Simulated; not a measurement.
# Preparing Na2MoO4 (Fd-3m) as a host crystal, part 3 of 3

Aim: the runs on the perfect crystal Na2MoO4 (Fd-3m) that a defect calculation needs first.

Plane-wave PAW DFT, PBEsol; single point of the host's primitive cell on a dense mesh (the session's first sound run).

So far: The structure; Primitive cell on a dense mesh; Self-consistent run; Defect free supercell relaxed from its symmetric sites.

### 5. Defect free supercell relaxed from displaced atoms

This step: plane-wave PAW DFT, PBEsol; relaxation of the defect-free supercell from random displacements, a test of the host's stability.

pristine.rattled/input.yaml reads:

```yaml
crystal:
  lattice:
    - [9.0857303837, 0.0, 0.0]
    - [0.0, 9.0857303837, 0.0]
    - [0.0, 0.0, 9.0857303837]
  atoms:
    - { symbol: Na, position: [0.125, 0.125, 0.125] }
    - { symbol: Na, position: [0.125, 0.625, 0.625] }
    - { symbol: Na, position: [0.625, 0.125, 0.625] }
    - { symbol: Na, position: [0.625, 0.625, 0.125] }
    - { symbol: Na, position: [0.125, 0.375, 0.375] }
    - { symbol: Na, position: [0.125, 0.875, 0.875] }
    - { symbol: Na, position: [0.625, 0.375, 0.875] }
    - { symbol: Na, position: [0.625, 0.875, 0.375] }
    - { symbol: Na, position: [0.375, 0.375, 0.125] }
    - { symbol: Na, position: [0.375, 0.875, 0.625] }
    - { symbol: Na, position: [0.875, 0.375, 0.625] }
    - { symbol: Na, position: [0.875, 0.875, 0.125] }
    - { symbol: Na, position: [0.375, 0.125, 0.375] }
    - { symbol: Na, position: [0.375, 0.625, 0.875] }
    - { symbol: Na, position: [0.875, 0.125, 0.875] }
    - { symbol: Na, position: [0.875, 0.625, 0.375] }
    - { symbol: Mo, position: [0.0, 0.0, 0.5] }
    - { symbol: Mo, position: [0.0, 0.5, 0.0] }
    - { symbol: Mo, position: [0.5, 0.0, 0.0] }
    - { symbol: Mo, position: [0.5, 0.5, 0.5] }
    - { symbol: Mo, position: [0.25, 0.25, 0.75] }
    - { symbol: Mo, position: [0.25, 0.75, 0.25] }
    - { symbol: Mo, position: [0.75, 0.25, 0.25] }
    - { symbol: Mo, position: [0.75, 0.75, 0.75] }
    - { symbol: O, position: [0.3627575885, 0.3627575885, 0.8627575885] }
    - { symbol: O, position: [0.3627575885, 0.8627575885, 0.3627575885] }
    - { symbol: O, position: [0.8627575885, 0.3627575885, 0.3627575885] }
    - { symbol: O, position: [0.8627575885, 0.8627575885, 0.8627575885] }
    - { symbol: O, position: [0.3872424115, 0.1127575885, 0.1127575885] }
    - { symbol: O, position: [0.3872424115, 0.6127575885, 0.6127575885] }
    - { symbol: O, position: [0.8872424115, 0.1127575885, 0.6127575885] }
    - { symbol: O, position: [0.8872424115, 0.6127575885, 0.1127575885] }
    - { symbol: O, position: [0.1127575885, 0.1127575885, 0.3872424115] }
    - { symbol: O, position: [0.1127575885, 0.6127575885, 0.8872424115] }
    - { symbol: O, position: [0.6127575885, 0.1127575885, 0.8872424115] }
    - { symbol: O, position: [0.6127575885, 0.6127575885, 0.3872424115] }
    - { symbol: O, position: [0.1127575885, 0.3872424115, 0.1127575885] }
    - { symbol: O, position: [0.1127575885, 0.8872424115, 0.6127575885] }
    - { symbol: O, position: [0.6127575885, 0.3872424115, 0.6127575885] }
    - { symbol: O, position: [0.6127575885, 0.8872424115, 0.1127575885] }
    - { symbol: O, position: [0.1372424115, 0.1372424115, 0.8627575885] }
    - { symbol: O, position: [0.1372424115, 0.6372424115, 0.3627575885] }
    - { symbol: O, position: [0.6372424115, 0.1372424115, 0.3627575885] }
    - { symbol: O, position: [0.6372424115, 0.6372424115, 0.8627575885] }
    - { symbol: O, position: [0.1372424115, 0.3627575885, 0.6372424115] }
    - { symbol: O, position: [0.1372424115, 0.8627575885, 0.1372424115] }
    - { symbol: O, position: [0.6372424115, 0.3627575885, 0.1372424115] }
    - { symbol: O, position: [0.6372424115, 0.8627575885, 0.6372424115] }
    - { symbol: O, position: [0.3872424115, 0.3872424115, 0.3872424115] }
    - { symbol: O, position: [0.3872424115, 0.8872424115, 0.8872424115] }
    - { symbol: O, position: [0.8872424115, 0.3872424115, 0.8872424115] }
    - { symbol: O, position: [0.8872424115, 0.8872424115, 0.3872424115] }
    - { symbol: O, position: [0.3627575885, 0.1372424115, 0.6372424115] }
    - { symbol: O, position: [0.3627575885, 0.6372424115, 0.1372424115] }
    - { symbol: O, position: [0.8627575885, 0.1372424115, 0.1372424115] }
    - { symbol: O, position: [0.8627575885, 0.6372424115, 0.6372424115] }
basis:
  ecutwfc: 420
  xc_grid: 2
hamiltonian:
  xc: pbesol
kpoints:
  mp_grid: { grid: [1, 1, 1] }
scf:
  occupations: { method: fermi_dirac, width: 0.01 }
  max_iter: 80
output:
  forces: true
relax:
  f_tol: 0.01
  max_steps: 120
  random_displacement: { amplitude: 0.08, seed: 1642 }
checkpoint:
  write: "../pristine.rattled.run"
  compress: false
  write_wavefunctions: false
  write_every: 100000
```

Started as:

```bash
$ dft run input.yaml --threads 4 --pin off --max-ram 7536MiB --backend cpu --events-out ev --progress --plain --runs-dir out
```

Numbers of over 12 decimals in the logs are rounded to 6 here.

Output:

```text
[...]
Crystal: 56 atoms, lattice volume = 750.032 Å³
Basis set: ecut = 420 eV, 14771 PW (Γ), exchange–correlation on 128×128×128 points (8 copies of the dense FFT grid, shifted against one another)
Bands: 280, of which v1, the nominal top of the filled ones, is band 224 counted from 1 (223 counted from 0)
Symmetry: 1 space group operations
k-points: 1
[...]
SCF iter   1: F=—  HF=-80771.668515 eV  |F-HF|=—  |Δ(HF+E_count)|=         —  Δρ=1.39e-2  dr2=1.43e0  ethr=1.77e-3  ⟨swp⟩=6.0  Hψ=930  notcnv=0  defer=41
[...]
SCF iter   9: F=-80771.388771 eV  HF=-80771.388773 eV  |F-HF|=1.73e-6  |Δ(HF+E_count)|=   1.11e-6  Δρ=1.56e-5  dr2=2.28e-6  ethr=5.58e-10  ⟨swp⟩=2.0  Hψ=853  notcnv=0
SCF 1 converged in 9 iterations: F = -80771.388771 eV  dr2 = 2.28e-6
[...]
relax step   1: F+E_penalty+E_count = -80771.38877082 eV  Δ(F+E_penalty+E_count) = +0.000e0 eV  max|allowed force component| = 7.148e0 eV/Å  Δτ_max = 0.0000 Å  (9 SCF iters, dr2 threshold 2.50e-6 eV, accepted)
[... the SCF cycles and remarks between the steps are left out from here to the last step ...]
relax step   2: F+E_penalty+E_count = -80774.97576401 eV  Δ(F+E_penalty+E_count) = -3.587e0 eV  max|allowed force component| = 1.357e0 eV/Å  Δτ_max = 0.1102 Å  (7 SCF iters, dr2 threshold 1.00e-4 eV, accepted)
relax step   3: F+E_penalty+E_count = -80775.30871862 eV  Δ(F+E_penalty+E_count) = -3.330e-1 eV  max|allowed force component| = 1.989e-2 eV/Å  Δτ_max = 0.0795 Å  (7 SCF iters, dr2 threshold 1.00e-4 eV, accepted)
relax step   4: F+E_penalty+E_count = -80775.30872187 eV  Δ(F+E_penalty+E_count) = -3.253e-6 eV  max|allowed force component| = 2.003e-2 eV/Å  Δτ_max = 0.0000 Å  (5 SCF iters, accepted)
SCF iter   1: F=—  HF=-80775.298558 eV  |F-HF|=—  |Δ(HF+E_count)|=         —  Δρ=6.17e-4  dr2=1.77e-3  ethr=8.32e-6  ⟨swp⟩=3.0  Hψ=409  notcnv=0  defer=46
[...]
SCF iter   9: F=-80775.309151 eV  HF=-80775.309151 eV  |F-HF|=1.68e-8  |Δ(HF+E_count)|=   2.62e-9  Δρ=1.77e-6  dr2=2.41e-8  ethr=2.23e-11  ⟨swp⟩=3.0  Hψ=636  notcnv=0
SCF 5 converged in 9 iterations: F = -80775.309151 eV  dr2 = 2.41e-8
relax step   5: F+E_penalty+E_count = -80775.30915095 eV  Δ(F+E_penalty+E_count) = -4.291e-4 eV  max|allowed force component| = 5.933e-4 eV/Å  Δτ_max = 0.0072 Å  (9 SCF iters, accepted)
SCF converged after 9 iterations
Free energy (F): -80775.309151 eV
[...]
Internal energy: -80775.309151 eV  (E = F + TS)
E sigma→0 (E₀):  -80775.309151 eV
Fermi energy:    6.407725 eV
[...]
--- Forces (eV/Å), atoms counted from 1 ---
  atom   1  Na    -0.00034591    -0.00012341     0.00020184
  atom   2  Na     0.00031972     0.00010790    -0.00031065
  atom   3  Na    -0.00009471     0.00040502     0.00014570
  atom   4  Na    -0.00055499    -0.00015711     0.00051281
  atom   5  Na     0.00018466     0.00009268    -0.00006090
  atom   6  Na     0.00012244     0.00008731    -0.00003982
  atom   7  Na     0.00022519     0.00019290     0.00022613
  atom   8  Na     0.00059255     0.00032881     0.00018128
  atom   9  Na    -0.00032420    -0.00018633    -0.00033573
  atom  10  Na     0.00041548    -0.00005190    -0.00010435
  atom  11  Na     0.00018379     0.00016874     0.00004770
  atom  12  Na    -0.00023946    -0.00025327    -0.00022755
  atom  13  Na     0.00002604     0.00002322    -0.00018359
  atom  14  Na    -0.00013179     0.00012004    -0.00010685
  atom  15  Na    -0.00008043    -0.00021391    -0.00007171
  atom  16  Na    -0.00014908    -0.00012278    -0.00015676
  atom  17  Mo     0.00033433    -0.00009912    -0.00005956
  atom  18  Mo     0.00005424     0.00004514    -0.00000486
  atom  19  Mo    -0.00036012     0.00019905    -0.00001655
  atom  20  Mo    -0.00024044     0.00000951    -0.00002140
  atom  21  Mo     0.00002220    -0.00007254     0.00038946
  atom  22  Mo    -0.00019227    -0.00034484    -0.00004571
  atom  23  Mo    -0.00010007    -0.00033111     0.00009307
  atom  24  Mo     0.00040924     0.00023625    -0.00003941
  atom  25  O      0.00002289     0.00013773    -0.00023976
  atom  26  O      0.00010909    -0.00022266    -0.00009356
  atom  27  O     -0.00020368     0.00001656     0.00017861
  atom  28  O      0.00007628     0.00005094     0.00011396
  atom  29  O     -0.00001110    -0.00005548    -0.00006947
  atom  30  O      0.00006989    -0.00009123     0.00012363
  atom  31  O      0.00028745    -0.00021032    -0.00009386
  atom  32  O     -0.00031993    -0.00014260    -0.00011901
  atom  33  O      0.00021972    -0.00003730    -0.00006414
  atom  34  O     -0.00046042    -0.00013159     0.00012825
  atom  35  O     -0.00018429    -0.00024513     0.00039470
  atom  36  O     -0.00005252     0.00016078     0.00002721
  atom  37  O     -0.00035449     0.00022034    -0.00014187
  atom  38  O      0.00031075    -0.00001503    -0.00024126
  atom  39  O      0.00007141     0.00005527     0.00006451
  atom  40  O     -0.00018232    -0.00013453     0.00012894
[...]
atom  45  O      0.00008061     0.00006289    -0.00012760
  atom  46  O     -0.00017433    -0.00004668     0.00008538
  atom  47  O     -0.00024643     0.00002409     0.00017353
  atom  48  O      0.00030441     0.00005084     0.00006262
  atom  49  O      0.00019502     0.00035014     0.00030398
  atom  50  O     -0.00014339     0.00005334    -0.00011585
  atom  51  O     -0.00019770    -0.00018192    -0.00021631
  atom  52  O      0.00032757    -0.00002635     0.00006466
  atom  53  O      0.00030261     0.00010737     0.00012941
  atom  54  O     -0.00019598    -0.00013100    -0.00016831
  atom  55  O     -0.00028965     0.00019451     0.00009838
  atom  56  O      0.00008620     0.00016893    -0.00001882
  max |Σ_I F_I| component: 2.38e-4 eV/Å
--- Relaxed structure (5 steps of the walk, 5 accepted, 0 SCFs on fresh bases) ---
  F+E_penalty+E_count = -80775.30915095 eV   max|allowed force component| = 5.933e-4 eV/Å
  atoms:
    - { symbol: Na, position: [0.125196, 0.124892, 0.124035] }
    - { symbol: Na, position: [0.125126, 0.624859, 0.624072] }
    - { symbol: Na, position: [0.625138, 0.124832, 0.624024] }
    - { symbol: Na, position: [0.625219, 0.624881, 0.124007] }
    - { symbol: Na, position: [0.125148, 0.374875, 0.374052] }
    - { symbol: Na, position: [0.125139, 0.874864, 0.874060] }
    - { symbol: Na, position: [0.625144, 0.374850, 0.874018] }
    - { symbol: Na, position: [0.625106, 0.874847, 0.374026] }
    - { symbol: Na, position: [0.375201, 0.374894, 0.124069] }
    - { symbol: Na, position: [0.375101, 0.874865, 0.624057] }
    - { symbol: Na, position: [0.875128, 0.374858, 0.624039] }
    - { symbol: Na, position: [0.875183, 0.874903, 0.124068] }
    - { symbol: Na, position: [0.375144, 0.124877, 0.374054] }
    - { symbol: Na, position: [0.375165, 0.624862, 0.874055] }
    - { symbol: Na, position: [0.875153, 0.124882, 0.874049] }
    - { symbol: Na, position: [0.875161, 0.624886, 0.374059] }
    - { symbol: Mo, position: [0.000110, -0.000126, 0.499058] }
    - { symbol: Mo, position: [0.000194, 0.499887, -0.000944] }
    - { symbol: Mo, position: [0.500176, -0.000124, -0.000964] }
    - { symbol: Mo, position: [0.500143, 0.499852, 0.499031] }
    - { symbol: Mo, position: [0.250135, 0.249860, 0.749047] }
    - { symbol: Mo, position: [0.250169, 0.749896, 0.249064] }
    - { symbol: Mo, position: [0.750180, 0.249882, 0.249025] }
    - { symbol: Mo, position: [0.750124, 0.749849, 0.749040] }
    - { symbol: O, position: [0.362881, 0.362591, 0.861794] }
    - { symbol: O, position: [0.362892, 0.862650, 0.361813] }
    - { symbol: O, position: [0.862914, 0.362626, 0.361773] }
    - { symbol: O, position: [0.862864, 0.862594, 0.861779] }
    - { symbol: O, position: [0.387444, 0.112620, 0.111786] }
    - { symbol: O, position: [0.387402, 0.612599, 0.611770] }
    - { symbol: O, position: [0.887371, 0.112624, 0.611796] }
    - { symbol: O, position: [0.887468, 0.612640, 0.111801] }
    - { symbol: O, position: [0.112861, 0.112606, 0.386317] }
    - { symbol: O, position: [0.112938, 0.612624, 0.886308] }
    - { symbol: O, position: [0.612906, 0.112615, 0.886277] }
    - { symbol: O, position: [0.612890, 0.612585, 0.386286] }
    - { symbol: O, position: [0.112938, 0.387140, 0.111793] }
    - { symbol: O, position: [0.112840, 0.887127, 0.611807] }
    - { symbol: O, position: [0.612878, 0.387106, 0.611775] }
    - { symbol: O, position: [0.612928, 0.887138, 0.111772] }
    - { symbol: O, position: [0.137391, 0.137115, 0.861785] }
    - { symbol: O, position: [0.137425, 0.637154, 0.361804] }
    - { symbol: O, position: [0.637427, 0.137144, 0.361758] }
    - { symbol: O, position: [0.637389, 0.637100, 0.861783] }
    - { symbol: O, position: [0.137392, 0.362607, 0.636312] }
    - { symbol: O, position: [0.137432, 0.862631, 0.136310] }
    - { symbol: O, position: [0.637450, 0.362623, 0.136271] }
    - { symbol: O, position: [0.637375, 0.862582, 0.636296] }
    - { symbol: O, position: [0.387397, 0.387107, 0.386293] }
    - { symbol: O, position: [0.387422, 0.887130, 0.886311] }
    - { symbol: O, position: [0.887438, 0.387156, 0.886321] }
    - { symbol: O, position: [0.887365, 0.887135, 0.386315] }
    - { symbol: O, position: [0.362869, 0.137117, 0.636298] }
    - { symbol: O, position: [0.362929, 0.637160, 0.136335] }
    - { symbol: O, position: [0.862932, 0.137138, 0.136294] }
    - { symbol: O, position: [0.862871, 0.637107, 0.636303] }
```

Wall time 16 s (4 threads of Arm Neoverse V2, shared host); peak memory 0.94 GiB.

The steps of the relaxation:

```
step  energy less that of the first step (eV)  largest force component (eV/Å)
   1                                   0.0000                          7.1480
   2                                  -3.5870                          1.3571
   3                                  -3.9199                          0.0199
   4                                  -3.9200                          0.0200
   5                                  -3.9204                          0.0006
```

The relaxation ends 70 meV an atom lower than the displaced start, with a largest force component of 5.9e-4 eV/Å.

### 6. Outcome

| Item | Value |
| --- | --- |
| supercell relaxed in its symmetry less the displaced and relaxed one | 0.000 eV |
| energy an atom at the zone centre alone less that on the dense mesh | 0.003 eV |

**Reading.** Step 5: The energy fell by 3.920 eV from the randomly displaced start; the atoms end within 0.005 Å of the sites as typed, once the mean shift is taken out. The displaced cell ends within 0.01 eV of the symmetric one relaxed in its symmetry, so no lower structure shows in this supercell. All at zero temperature.

[Logs are printed without paths, hosts, clocks, repeated set-up lines and the standing remarks that a program may print on its own settings, such as how far it seeks lower states.]

[Hosts, paths, dates, database ids (printed as entryN), source tags and the programs' standing remarks are cut or masked in the printed files.]

[Runs of the host that timed out are not shown.]

[For some hosts the program warned that the k-mesh of the response run may be too coarse for force constants and the static dielectric constant; such warnings are not always shown.]
